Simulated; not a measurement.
Rows from a G0W0 calculation on SrSnO3 (Pm-3m) (G0W0 on LDA, plane waves, PAW; 4×4×4 mesh, 516 empty bands, screening to 230 eV, plasmon pole), in eV. Spin-orbit coupling is left out.

The database entry behind the starting cell is an old determination (1946), so it need not match the best structure at ambient conditions.

```tsv
row	Σx	Σc	Vxc	Z
A	-25.85	4.41	-20.60	0.78
B	-14.70	-3.97	-19.70	0.84
C	-6.20	-4.46	-11.79	0.86
D	-26.36	4.56	-20.98	0.78
E	-8.52	-4.52	-14.23	0.85
```

**Question.** Which rows are filled states and which are empty ones, and how can one tell?

Filled: A and D. Empty: B, C and E. The sign of Σc tells: for a filled state bare exchange, which holds its interaction with itself, lies below Vxc (Σx − Vxc is -5.2 eV or lower here) and screening gives part back as a positive Σc. For an empty state Σx lies above Vxc (+5.0 eV or more) and the Coulomb hole leaves Σc negative.

Wall times in the study that this comes from, which may hold more runs than are used here (SrSnO3, 5 atoms), all on 1 × NVIDIA H100 80GB HBM3 (shared by up to 6 runs) with 3 threads of AMD EPYC 7R13 (Zen 3), shared host:

| run | level | k-mesh | cutoff | empty bands | screening cutoff | frequencies | runs | wall time |
| --- | --- | --- | --- | --- | --- | --- | --- | --- |
| SCF and bands | LDA | 6×6×6 | 420 eV | – | – | – | 1 | 6.3 s |
| G0W0 | LDA | 4×4×4 | 420 eV to 930 eV | 84 to 765 | 69 eV to 299 eV | contour deformation; plasmon pole | 6 | 7.5 to 23 s each |
| SCF and bands | HSE06 | 4×4×4 | 420 eV | – | – | – | 1 | 10 s |
| SCF and bands | r2SCAN | 6×6×6 | 500 eV | – | – | – | 1 | 7 s |
| SCF and bands | LDA, spin-orbit | 6×6×6 | 420 eV | – | – | – | 1 | 5 s |
| G0W0 | HSE06 | 4×4×4 | 420 eV | 516 | 230 eV | contour deformation | 1 | 42 s |
| SCF and optical response | LDA | 6×6×6 | 420 eV | – | – | – | 1 | 15 s |
| dielectric response | LDA | 6×6×6 | 420 eV | – | – | – | 1 | 10 s |
| G0W0 | Hartree-Fock | 4×4×4 | 420 eV | 148 | 100 eV | contour deformation | 1 | 22 s |
| SCF and bands | PBE0 | 4×4×4 | 420 eV | – | – | – | 1 | 11 s |
| G0W0 | PBE0 | 4×4×4 | 420 eV | 516 | 230 eV | contour deformation | 1 | 36 s |

[Paths, hosts, dates, memory and timing lines, banners, echoed tables and standing remarks are left out of the program output.]

[Logs are printed without paths, hosts, clocks, repeated set-up lines and the standing remarks that a program may print on its own settings, such as how far it seeks lower states.]

[Runs of the session that timed out or met a known fault of the program may be left out.]

[Cells called generated may have been cut or substituted from an entry of the Crystallography Open Database or the Materials Project.]

[Hosts, paths, dates, database ids (printed as entryN), source tags and the programs' standing remarks are cut or masked in the printed files.]
